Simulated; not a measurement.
**The vacancy V_O (site 2) in ZrO2 (P2_1/c) at charge +1**

One charge state (+1) of a vacancy in ZrO2 (P2_1/c), run in a cell of 96 host atoms with 1 O taken out.

Method: plane-wave PAW DFT, r2SCAN; relaxation and single points of a defect supercell at fixed charge in a uniform background.

### 1. Starting point

The cell holds 95 atoms: 32 Zr and 63 O. Cell: a = 10.304 Å, b = 10.454 Å, c = 10.658 Å, α = 90.0°, β = 99.4°, γ = 90.0°. It derives from ZrO2 (space group P2_1/c). Nearest the centre at fractional (0.725, 0.371, 0.489): Zr51 at 2.15 Å, Zr49 at 2.17 Å, Zr61 at 2.26 Å, Zr87 at 2.27 Å, O71 at 2.55 Å, O66 at 2.59 Å, O67 at 2.67 Å, O56 at 2.67 Å. The cell carries charge +1.

Known beforehand: the electronic dielectric constant, principal values (4.99, 5.46, 5.48), and the static one, principal values (17.55, 22.75, 24.92), computed on the host (DFPT, PBEsol, on the r2SCAN cell), and a cell off the functional's own equilibrium shifts the ionic part.

The cell's shortest repeat is 10.3 Å.

Spin is on, and the cell's moment is fixed at 1 μB.

### 2. Geometry, r2SCAN

Each atom starts 0.05 Å or so off its site in a random direction. Forces are taken at one point at (¼, ¼, ¼). The cell holds 1 electron fewer than the neutral one, with a uniform background that keeps it neutral on the whole. The electron count is odd, so at least one spin is unpaired; this run locks the moment at 1 μB.

Input file qp1_M1.relax/input.yaml:

```yaml
crystal:
  lattice:
    - [10.30448712, 0.0, 0.00352834]
    - [0.0, 10.45403705, 0.0]
    - [-1.74354127, 0.0, 10.51483505]
  atoms:
    - { symbol: Zr, position: [0.36192815, 0.47894413, 0.39512011] }
    - { symbol: Zr, position: [0.36192815, 0.27105587, 0.14512011] }
    - { symbol: Zr, position: [0.13807185, 0.22894413, 0.35487989] }
[... 1 atom line left out ...]
    - { symbol: O, position: [0.0346024, 0.08315554, 0.42201239] }
[... 4 atom lines left out ...]
    - { symbol: O, position: [0.22480158, 0.37131398, 0.48895345] }
    - { symbol: O, position: [0.4653976, 0.33315554, 0.32798761] }
    - { symbol: O, position: [0.4653976, 0.41684446, 0.07798761] }
[... 1 atom line left out ...]
    - { symbol: Zr, position: [0.36192815, 0.27105587, 0.64512011] }
[... 3 atom lines left out ...]
    - { symbol: O, position: [0.0346024, 0.16684446, 0.67201239] }
    - { symbol: O, position: [0.27519842, 0.12868602, 0.51104655] }
[... 3 atom lines left out ...]
    - { symbol: O, position: [0.4653976, 0.33315554, 0.82798761] }
    - { symbol: O, position: [0.4653976, 0.41684446, 0.57798761] }
[... 4 atom lines left out ...]
    - { symbol: O, position: [0.0346024, 0.58315554, 0.42201239] }
[... 10 atom lines left out ...]
    - { symbol: Zr, position: [0.13807185, 0.52105587, 0.60487989] }
[... 1 atom line left out ...]
    - { symbol: O, position: [0.0346024, 0.66684446, 0.67201239] }
[... 6 atom lines left out ...]
    - { symbol: Zr, position: [0.86192815, 0.47894413, 0.39512011] }
    - { symbol: Zr, position: [0.86192815, 0.27105587, 0.14512011] }
    - { symbol: Zr, position: [0.63807185, 0.22894413, 0.35487989] }
[... 1 atom line left out ...]
    - { symbol: O, position: [0.5346024, 0.08315554, 0.42201239] }
    - { symbol: O, position: [0.5346024, 0.16684446, 0.17201239] }
[... 1 atom line left out ...]
    - { symbol: O, position: [0.72480158, 0.37868602, 0.23895345] }
    - { symbol: O, position: [0.77519842, 0.12131398, 0.26104655] }
    - { symbol: O, position: [0.9653976, 0.33315554, 0.32798761] }
[... 1 atom line left out ...]
    - { symbol: Zr, position: [0.86192815, 0.47894413, 0.89512011] }
    - { symbol: Zr, position: [0.86192815, 0.27105587, 0.64512011] }
    - { symbol: Zr, position: [0.63807185, 0.22894413, 0.85487989] }
    - { symbol: Zr, position: [0.63807185, 0.02105587, 0.60487989] }
[... 1 atom line left out ...]
    - { symbol: O, position: [0.5346024, 0.16684446, 0.67201239] }
    - { symbol: O, position: [0.77519842, 0.12868602, 0.51104655] }
    - { symbol: O, position: [0.72480158, 0.37868602, 0.73895345] }
    - { symbol: O, position: [0.77519842, 0.12131398, 0.76104655] }
[... 1 atom line left out ...]
    - { symbol: O, position: [0.9653976, 0.33315554, 0.82798761] }
    - { symbol: O, position: [0.9653976, 0.41684446, 0.57798761] }
    - { symbol: Zr, position: [0.86192815, 0.97894413, 0.39512011] }
[... 1 atom line left out ...]
    - { symbol: Zr, position: [0.63807185, 0.72894413, 0.35487989] }
    - { symbol: Zr, position: [0.63807185, 0.52105587, 0.10487989] }
    - { symbol: O, position: [0.5346024, 0.58315554, 0.42201239] }
    - { symbol: O, position: [0.5346024, 0.66684446, 0.17201239] }
[... 2 atom lines left out ...]
    - { symbol: O, position: [0.77519842, 0.62131398, 0.26104655] }
    - { symbol: O, position: [0.72480158, 0.87131398, 0.48895345] }
[... 3 atom lines left out ...]
    - { symbol: Zr, position: [0.86192815, 0.77105587, 0.64512011] }
[... 1 atom line left out ...]
    - { symbol: Zr, position: [0.63807185, 0.52105587, 0.60487989] }
[... 1 atom line left out ...]
    - { symbol: O, position: [0.5346024, 0.66684446, 0.67201239] }
    - { symbol: O, position: [0.77519842, 0.62868602, 0.51104655] }
[... 1 atom line left out ...]
    - { symbol: O, position: [0.77519842, 0.62131398, 0.76104655] }
[... 2 atom lines left out ...]
    - { symbol: O, position: [0.9653976, 0.91684446, 0.57798761] }
  host:
    repeats: [2, 2, 2]
    atoms:
      - { symbol: Zr, position: [0.7238563, 0.95788826, 0.79024022] }
      - { symbol: Zr, position: [0.7238563, 0.54211174, 0.29024022] }
      # ... 10 more atoms of the perfect host
total_charge: 1
basis:
  ecutwfc: 500
  xc_grid: 2
hamiltonian:
  xc: r2scan
  pseudopotentials: { kind: paw, paw: { folder: soft_1 } }
kpoints:
  mp_grid: { grid: [1, 1, 1], shift: [0.25, 0.25, 0.25] }
magnetization:
  spin_polarized: true
  initial_magnetization: 1
  spin_locking: { lock_magnetization: hard }
scf:
  occupations: { method: fixed }
  max_iter: 100
output:
  forces: true
  charged_corrections:
    epsilon: [[5.41, 0.0, 0.17], [0.0, 5.46, 0.0], [0.17, 0.0, 5.06]]
    static_epsilon: [[24.57, 0.0, 1.56], [0.0, 22.75, 0.0], [1.56, 0.0, 17.9]]
    defect_position: [0.724802, 0.371314, 0.488953]
relax:
  f_tol: 0.02
  max_steps: 80
  random_displacement: { amplitude: 0.05, seed: 2184 }
checkpoint:
  write: "../qp1_M1.relax.run"
  compress: false
  write_wavefunctions: true
  write_every: 100000
```

Launch:

```
dft run input.yaml --threads 8 --pin off --max-ram 15073MiB --backend cpu --events-out ev --progress --plain --runs-dir out
```

Numbers of over 12 decimals in the logs are rounded to 6 here.

Log:

```text
[... repeated set-up lines and file paths are left out, and long positions are rounded to six places ...]
Warning: This run holds its total moment fixed (magnetization.spin_locking.lock_magnetization: hard) and mixes its density by anderson or broyden (scf.mixing.algorithm, typed or taken by auto). [...]
Engine: dft, aarch64-unknown-linux-gnu
Pseudopotentials: kind: paw
Pseudopotential: Zr, paw, valence charge 12, recommended cutoff 500 eV (meta_gga), soft_1/Zr.paw
Pseudopotential: O, paw, valence charge 6, recommended cutoff 500 eV (meta_gga), soft_1/O.paw
Functional definition: r2SCAN
  parameter k0 = 0.174
  parameter k1 = 0.065
  parameter a1 = 4.9479
  exchange = r2scan_x(k0 = k0, k1 = k1, a1 = a1)
  correlation = r2scan_c
Crystal: 95 atoms, lattice volume = 1132.759 Å³
Basis set: ecut = 500 eV, 28759 PW (Γ), exchange–correlation on 160×160×160 points (8 copies of the dense FFT grid, shifted against one another)
Bands: 476, of which v1, the nominal top of the filled ones, is band 381 counted from 1 (380 counted from 0)
Symmetry: 1 space group operations
k-points: 1
Non-local potential: Zr, projectors of the file, l = 0: 3, l = 1: 2, l = 2: 2, l = 3: 1
Non-local potential: O, projectors of the file, l = 0: 2, l = 1: 2, l = 2: 1
PAW form: soft (Blöchl's): semilocal exchange-correlation on the pseudo side does not see the compensation charge
PAW frozen core: Zr, regenerated for the run's functional (the file was generated under x = pbe(κ = 0.804, μ = 0.219515), c = pbe(β = 0.066725))
PAW frozen core: O, regenerated for the run's functional (the file was generated under x = pbe(κ = 0.804, μ = 0.219515), c = pbe(β = 0.066725))
PAW one-centre angular grid: Zr, 590 points (default); XC on 160 Gauss nodes
PAW one-centre angular grid: O, 302 points (default); XC on 160 Gauss nodes
Initial density: superposition of atomic densities (chi_scale 0.1, normalization cell, long waves kept (reshape's long-wave potential 0.26 eV rms))
Starting moments: Σ|m| = 1 μB on 95 of 95 sites
Initial wavefunctions: pseudopotential atomic-orbital guess
Functional: x = r2scan, c = r2scan; τ floored in thin density (d = 2e-4 eV/Å³)
SCF iter   1: F=—  HF=-170258.100846 eV  |F-HF|=—  |Δ(HF+E_count)|=         —  Δρ=3.17e-2 (↑3.11e-2 ↓3.17e-2)  dr2=4.53e1  dr2_τ=2.09e0  dr2_m=6.99e-2  M=1.000 μB ∫|m|=1.088 μB  β_m=1.20  ethr=3.10e-3  ⟨swp⟩=5.0  Hψ=2608  notcnv=0  defer=184
preconditioner: auto → Resta (q_TF=auto, 2.553 Å⁻¹)  ε∞=3.7  [insulator: Δε(μ)=1.436 eV  Ē_g=17.796 eV  n_scr=316 (ndim 8)  ℏωp=29.1 eV  f_vac=0.000  ε∞_Penn≈3.7]
spin=Collinear: Resta preconditioning applied to the charge; magnetization (m = ρ↑ − ρ↓) channel mixes plain (no charge-response kernel on spin).
SCF iter   2: F=—  HF=-170258.129662 eV  |F-HF|=—  |Δ(HF+E_count)|=   2.88e-2  Δρ=2.15e-2 (↑2.14e-2 ↓2.15e-2)  dr2=1.90e1  dr2_τ=2.82e-1  dr2_m=1.26e-3  M=1.000 μB ∫|m|=1.135 μB  β_m=1.20  ethr=3.10e-3  ⟨swp⟩=3.0  Hψ=1483  notcnv=0  defer=182  κ⁻¹=1.0e0(r=1)
SCF iter   3: F=—  HF=-170261.082599 eV  |F-HF|=—  |Δ(HF+E_count)|=    2.95e0  Δρ=1.30e-2 (↑1.30e-2 ↓1.29e-2)  dr2=5.67e0  dr2_τ=8.81e-2  dr2_m=1.19e-3  M=1.000 μB ∫|m|=1.088 μB  β_m=1.20  ethr=2.49e-3  ⟨swp⟩=3.0  Hψ=1404  notcnv=0  defer=187  κ⁻¹=1.2e-1(r=2)
SCF iter   4: F=—  HF=-170261.724063 eV  |F-HF|=—  |Δ(HF+E_count)|=   6.41e-1  Δρ=5.49e-3 (↑5.42e-3 ↓5.49e-3)  dr2=1.02e0  dr2_τ=1.75e-2  dr2_m=6.15e-4  M=1.000 μB ∫|m|=1.071 μB  β_m=1.20  ethr=7.44e-4  ⟨swp⟩=3.5  Hψ=1284  notcnv=0  defer=187  κ⁻¹=2.9e-2(r=3)
SCF iter   5: F=—  HF=-170261.742822 eV  |F-HF|=—  |Δ(HF+E_count)|=   1.88e-2  Δρ=1.73e-3 (↑1.70e-3 ↓1.73e-3)  dr2=9.53e-2  dr2_τ=1.88e-3  dr2_m=2.62e-4  M=1.000 μB ∫|m|=1.070 μB  β_m=1.20  ethr=1.34e-4  ⟨swp⟩=3.5  Hψ=1473  notcnv=0  defer=187  κ⁻¹=1.1e-3(r=4)
SCF iter   6: F=—  HF=-170261.776204 eV  |F-HF|=—  |Δ(HF+E_count)|=   3.34e-2  Δρ=9.10e-4 (↑9.10e-4 ↓8.84e-4)  dr2=2.28e-2  dr2_τ=4.85e-4  dr2_m=4.11e-4  M=1.000 μB ∫|m|=1.066 μB  β_m=1.20  ethr=1.25e-5  ⟨swp⟩=3.5  Hψ=1266  notcnv=0  defer=187  κ⁻¹=5.8e-4(r=5)
SCF iter   7: F=—  HF=-170261.785160 eV  |F-HF|=—  |Δ(HF+E_count)|=   8.96e-3  Δρ=3.46e-4 (↑3.45e-4 ↓3.46e-4)  dr2=4.20e-3  dr2_τ=7.54e-5  dr2_m=1.70e-5  M=1.000 μB ∫|m|=1.062 μB  β_m=1.20  ethr=3.00e-6  ⟨swp⟩=3.5  Hψ=1626  notcnv=0  defer=187  κ⁻¹=1.2e-4(r=6)
SCF iter   8: F=—  HF=-170261.784489 eV  |F-HF|=—  |Δ(HF+E_count)|=   6.71e-4  Δρ=1.66e-4 (↑1.63e-4 ↓1.66e-4)  dr2=8.99e-4  dr2_τ=1.89e-5  dr2_m=4.43e-6  M=1.000 μB ∫|m|=1.061 μB  β_m=1.20  ethr=5.53e-7  ⟨swp⟩=3.0  Hψ=1593  notcnv=0  defer=187  κ⁻¹=3.0e-5(r=7)
SCF iter   9: F=—  HF=-170261.784828 eV  |F-HF|=—  |Δ(HF+E_count)|=   3.39e-4  Δρ=7.17e-5 (↑7.16e-5 ↓7.17e-5)  dr2=1.31e-4  dr2_τ=4.41e-6  dr2_m=3.60e-7  M=1.000 μB ∫|m|=1.061 μB  β_m=1.20  ethr=1.18e-7  ⟨swp⟩=2.0  Hψ=1468  notcnv=0  defer=187  κ⁻¹=3.9e-6(r=8)
SCF iter  10: F=—  HF=-170261.784910 eV  |F-HF|=—  |Δ(HF+E_count)|=   8.21e-5  Δρ=3.53e-5 (↑3.53e-5 ↓3.51e-5)  dr2=3.20e-5  dr2_τ=1.13e-6  dr2_m=1.14e-7  M=1.000 μB ∫|m|=1.061 μB  β_m=1.20  ethr=1.72e-8  ⟨swp⟩=2.5  Hψ=1289  notcnv=0  defer=187  κ⁻¹=1.6e-6(r=8)
SCF iter  11: F=-170261.784936 eV  HF=-170261.784935 eV  |F-HF|=1.57e-6  |Δ(HF+E_count)|=   2.48e-5  Δρ=1.29e-5 (↑1.25e-5 ↓1.29e-5)  dr2=4.57e-6  dr2_τ=1.23e-7  dr2_m=4.66e-8  M=1.000 μB ∫|m|=1.061 μB  ethr=1.31e-9  ⟨swp⟩=3.0  Hψ=2483  notcnv=0
SCF 1 converged in 11 iterations: F = -170261.784936 eV  dr2 = 4.57e-6
  greatest PAW one-centre occupation: 1.005 electrons in one spin orbital (limit 2), on the Zr atom at site 59 (counted from 0), in its partial waves of l = 0
relax step   1: F+E_penalty+E_count = -170261.78493619 eV  Δ(F+E_penalty+E_count) = +0.000e0 eV  max|allowed force component| = 2.593e0 eV/Å  Δτ_max = 0.0000 Å  (11 SCF iters, dr2 threshold 1.00e-5 eV, accepted)
[... the SCF cycles and remarks between the steps are left out from here to the last step ...]
relax step   2: F+E_penalty+E_count = -170264.02649679 eV  Δ(F+E_penalty+E_count) = -2.242e0 eV  max|allowed force component| = 1.483e0 eV/Å  Δτ_max = 0.1949 Å  (8 SCF iters, dr2 threshold 1.00e-4 eV, accepted)
relax step   3: F+E_penalty+E_count = -170264.74027888 eV  Δ(F+E_penalty+E_count) = -7.138e-1 eV  max|allowed force component| = 1.323e-1 eV/Å  Δτ_max = 0.0952 Å  (7 SCF iters, dr2 threshold 1.00e-4 eV, accepted)
relax step   4: F+E_penalty+E_count = -170264.75306475 eV  Δ(F+E_penalty+E_count) = -1.279e-2 eV  max|allowed force component| = 3.213e-2 eV/Å  Δτ_max = 0.0168 Å  (7 SCF iters, dr2 threshold 1.09e-6 eV, accepted)
SCF iter   1: F=—  HF=-170264.754185 eV  |F-HF|=—  |Δ(HF+E_count)|=         —  Δρ=1.26e-4 (↑1.25e-4 ↓1.26e-4)  dr2=5.10e-4  dr2_τ=2.60e-3  dr2_m=1.95e-6  M=1.000 μB ∫|m|=1.053 μB  β_m=1.20  ethr=7.50e-7  ⟨swp⟩=4.5  Hψ=2019  notcnv=0  defer=187
SCF iter   2: F=—  HF=-170264.755549 eV  |F-HF|=—  |Δ(HF+E_count)|=   1.36e-3  Δρ=9.00e-5 (↑8.98e-5 ↓9.00e-5)  dr2=2.52e-4  dr2_τ=4.76e-6  dr2_m=4.56e-8  M=1.000 μB ∫|m|=1.053 μB  β_m=1.20  ethr=6.70e-8  ⟨swp⟩=2.0  Hψ=1776  notcnv=0  defer=184  κ⁻¹=1.0e0(r=1)
SCF iter   3: F=—  HF=-170264.755527 eV  |F-HF|=—  |Δ(HF+E_count)|=   2.19e-5  Δρ=5.03e-5 (↑5.03e-5 ↓5.02e-5)  dr2=7.20e-5  dr2_τ=1.57e-6  dr2_m=1.75e-8  M=1.000 μB ∫|m|=1.053 μB  β_m=1.20  ethr=3.31e-8  ⟨swp⟩=2.5  Hψ=1332  notcnv=0  defer=183  κ⁻¹=2.3e-2(r=2)
SCF iter   4: F=—  HF=-170264.753728 eV  |F-HF|=—  |Δ(HF+E_count)|=   1.80e-3  Δρ=1.59e-5 (↑1.59e-5 ↓1.59e-5)  dr2=8.16e-6  dr2_τ=1.47e-7  dr2_m=3.41e-9  M=1.000 μB ∫|m|=1.053 μB  β_m=1.20  ethr=9.46e-9  ⟨swp⟩=2.0  Hψ=1230  notcnv=0  defer=183  κ⁻¹=8.1e-4(r=3)
SCF iter   5: F=—  HF=-170264.753731 eV  |F-HF|=—  |Δ(HF+E_count)|=   2.31e-6  Δρ=6.89e-6 (↑6.82e-6 ↓6.89e-6)  dr2=1.65e-6  dr2_τ=2.98e-8  dr2_m=1.68e-9  M=1.000 μB ∫|m|=1.053 μB  β_m=1.20  ethr=1.07e-9  ⟨swp⟩=2.0  Hψ=1342  notcnv=0  defer=183  κ⁻¹=2.0e-4(r=4)
SCF iter   6: F=—  HF=-170264.753731 eV  |F-HF|=—  |Δ(HF+E_count)|=   3.92e-7  Δρ=2.80e-6 (↑2.80e-6 ↓2.79e-6)  dr2=2.19e-7  dr2_τ=4.58e-9  dr2_m=5.36e-10  M=1.000 μB ∫|m|=1.053 μB  β_m=1.20  ethr=2.17e-10  ⟨swp⟩=2.0  Hψ=1327  notcnv=0  defer=183  κ⁻¹=5.0e-5(r=5)
SCF iter   7: F=-170264.753731 eV  HF=-170264.753731 eV  |F-HF|=2.29e-8  |Δ(HF+E_count)|=   1.09e-7  Δρ=1.38e-6 (↑1.37e-6 ↓1.38e-6)  dr2=4.77e-8  dr2_τ=1.10e-9  dr2_m=1.43e-10  M=1.000 μB ∫|m|=1.053 μB  ethr=1.31e-11  ⟨swp⟩=3.5  Hψ=2483  notcnv=0
SCF 5 converged in 7 iterations: F = -170264.753731 eV  dr2 = 4.77e-8
relax step   5: F+E_penalty+E_count = -170264.75373124 eV  Δ(F+E_penalty+E_count) = -6.665e-4 eV  max|allowed force component| = 7.373e-3 eV/Å  Δτ_max = 0.0044 Å  (7 SCF iters, accepted)
NSCF: frozen V_eff on 1 k-points
the band table was solved once a step of the walk had ended and its energy, with any forces and stress, was formed, with the checks that follow a solve (4013 applications of the Hamiltonian). They found nothing against the state; [...]
iter 1 solved again at ethr=6.29e-12 eV; its pass at ethr=3.10e-3 eV (dr2=4.79e-8 eV) is discarded
SCF iter   1: F=—  HF=-170264.753731 eV  |F-HF|=—  |Δ(HF+E_count)|=         —  Δρ=1.38e-6 (↑1.37e-6 ↓1.38e-6)  dr2=4.78e-8  dr2_τ=1.10e-9  dr2_m=1.42e-10  M=1.000 μB ∫|m|=1.053 μB  β_m=1.20  ethr=6.29e-12  ⟨swp⟩=1.0  Hψ=2645  notcnv=0
SCF iter   2: F=-170264.753731 eV  HF=-170264.753731 eV  |F-HF|=1.60e-8  |Δ(HF+E_count)|=   1.24e-8  Δρ=1.02e-6 (↑1.02e-6 ↓1.02e-6)  dr2=2.71e-8  dr2_τ=5.96e-10  dr2_m=5.19e-12  M=1.000 μB ∫|m|=1.053 μB  ethr=6.28e-12  ⟨swp⟩=2.5  Hψ=1722  notcnv=0
SCF 6 converged in 2 iterations: F = -170264.753731 eV  dr2 = 2.71e-8
NSCF: frozen V_eff on 1 k-points
the band table was solved once a step of the walk had ended and its energy, with any forces and stress, was formed, with the checks that follow a solve (2690 applications of the Hamiltonian). They found nothing against the state; [...]
SCF converged after 2 iterations
Stability not checked: this state was not tested for a lower state beside it, because the mixer in use, unlike msr1, does not test its closes by its own steps (another_mixer; see scf.mixing.algorithm and scf.lower_state_search)
Magnetization: 1.0000 μB (381.0000 up, 380.0000 down)
Absolute magnetization: 1.0588 μB (∫|ρ↑−ρ↓|, with the PAW one-centre terms)
Spin contamination: 0.0019 ħ² per cell (⟨S²⟩ above its minimum at these occupations)
Per-site moments (μB) at R_I (Å): [(0.0011073, 0.850741), (0.000314546, 0.846409), (7.294808314080001e-5, 0.847022), [... 92 left out ...]
Free energy (F): -170264.753731 eV
Harris-Foulkes:  -170264.753731 eV  (|F-HF|=1.60e-8)
Internal energy: -170264.753731 eV  (E = F + TS)
E sigma→0 (E₀):  -170264.753731 eV
Fermi energy:    12.077145 (↑ 12.077145, ↓ 9.849163) eV
--- Per-component energies (eV) ---
  E_band       = -3721.538066
  E_kinetic    = 20847.641507
  E_local      = -40161.291294  (includes V_loc(G=0)·N_el)
  E_nonlocal   = 5543.066920
  E_hartree    = 14056.013774
  E_xc         = -9303.746872
  E_vxc        = -12995.491857  (∫ρ·V_xc dr)
  E_paw        = -105752.282653  (= ΣΔE_a)
  E_vpaw       = -5861.664576  (= ΣTr[D̂ρ^β])
  E_aug_tail   = 0.016725  (compensation charges beyond the density's cutoff)
  E_vtau       = 794.157084  (kinetic-family band-sum trace: ∫τ·v_τ [+ j·A + Jᵃ·Aᵃ] dr)
  E_ewald      = -55486.887809
  E_core_change = -7.284029  (= ΣΔE_core)
  E_smearing   = -0.000000  (= −TS)
  E_closure    = 0.000000  (closes the sum)
  E_deformation_potential = 20.043298  (in the stress; not in F)
  Σ components = -170264.753731   (vs F -170264.753731, Δ=0.00e0)
--- Forces (eV/Å), atoms counted from 1 ---
  atom   1  Zr     0.00383901    -0.00410552     0.00129009
  atom   2  Zr     0.00035863     0.00254312    -0.00154943
  [... 8 atoms left out ...]
  atom  11  O     -0.00031896    -0.00078804    -0.00112875
  [... 37 atoms left out ...]
  atom  49  Zr    -0.00484491    -0.00083982    -0.00008965
  [... 1 atom left out ...]
  atom  51  Zr     0.00036322     0.00222942     0.00164562
  [... 4 atoms left out ...]
  atom  56  O      0.00018646    -0.00013396     0.00097097
  [... 4 atoms left out ...]
  atom  61  Zr    -0.00034011     0.00078551    -0.00088706
  [... 4 atoms left out ...]
  atom  66  O     -0.00315817    -0.00301816     0.00030249
  atom  67  O     -0.00128538    -0.00035238     0.00271596
  [... 3 atoms left out ...]
  atom  71  O      0.00344275     0.00474265     0.00022022
  [... 15 atoms left out ...]
  atom  87  Zr     0.00289406    -0.00608582    -0.00076477
  [... 2 atoms left out ...]
  atom  90  O      0.00132280     0.00430251     0.00144326
  [... 5 atoms left out ...]
  max |Σ_I F_I| component: 1.51e-3 eV/Å
--- Charged-cell corrections in eV (Makov–Payne, q = +1.000 e, ε = [[24.570, 0.000, 1.560], [0.000, 22.750, 0.000], [1.560, 0.000, 17.900]]) ---
  F (periodic)     = -170264.753731  (uncorrected; the corrections below are reported, never added to it)
  E_corr1          = +0.090423  (monopole, q²α_M/2ε̄L, of the cell on which ε is isotropic)
  F Makov-Payne    = -170264.663308  (F + E_corr1; no measured alignment; for a localised charge, not one spread in a band: unchecked)
  no potential alignment in this run, which stands beside a crystal: run the host's input off dft write-host-input, and read the two finished runs by dft place-levels (neither reads a slab, a wire or a sheet, whose cell leaves a vacuum)
--- Band table (eV) ---
  k-point 0 ↑: bands = ["-39.1511", "-39.0756", "-39.0659", "-39.0594", [... 468 left out ...] "17.3118", "17.3740", "17.4016", "17.4570"]
  k-point 0 ↓: bands = ["-39.1469", "-39.0701", "-39.0643", "-39.0538", [... 468 left out ...] "17.3230", "17.3815", "17.4086", "17.4714"]
--- Relaxed structure (5 steps of the walk, 5 accepted, 0 SCFs on fresh bases) ---
  F+E_penalty+E_count = -170264.75373124 eV   max|allowed force component| = 7.373e-3 eV/Å
  atoms:
    - { symbol: Zr, position: [0.361810, 0.478480, 0.395602] }
    - { symbol: Zr, position: [0.361125, 0.271580, 0.145014] }
    [... 8 atoms left out ...]
    - { symbol: O, position: [0.467759, 0.333950, 0.327861] }
    [... 37 atoms left out ...]
    - { symbol: Zr, position: [0.866728, 0.482190, 0.391278] }
    [... 1 atom left out ...]
    - { symbol: Zr, position: [0.634468, 0.223929, 0.347975] }
    [... 4 atoms left out ...]
    - { symbol: O, position: [0.724969, 0.378463, 0.244533] }
    [... 4 atoms left out ...]
    - { symbol: Zr, position: [0.868073, 0.267183, 0.650906] }
    [... 4 atoms left out ...]
    - { symbol: O, position: [0.770286, 0.142341, 0.508839] }
    - { symbol: O, position: [0.725664, 0.378696, 0.730162] }
    [... 3 atoms left out ...]
    - { symbol: O, position: [0.955775, 0.417014, 0.574675] }
    [... 15 atoms left out ...]
    - { symbol: Zr, position: [0.633579, 0.527509, 0.608773] }
    [... 2 atoms left out ...]
    - { symbol: O, position: [0.773671, 0.624581, 0.511306] }
    [... 5 atoms left out ...]
```

Run time: 4.4 min. Hardware: 8 threads of Arm Neoverse V2, shared host; peak memory 7.7 GiB; 34 min of CPU time.

(Part 1 of 2 ends here.)

[Logs are printed without paths, hosts, clocks, repeated set-up lines and the standing remarks that a program may print on its own settings, such as how far it seeks lower states.]

[Hosts, paths, dates, database ids (printed as entryN), source tags and the programs' standing remarks are cut or masked in the printed files.]

[A defect's name tells the site on which it was built; relaxed atoms can leave that site.]

[For some hosts the program warned that the k-mesh of the response run may be too coarse for force constants and the static dielectric constant; such warnings are not shown here.]
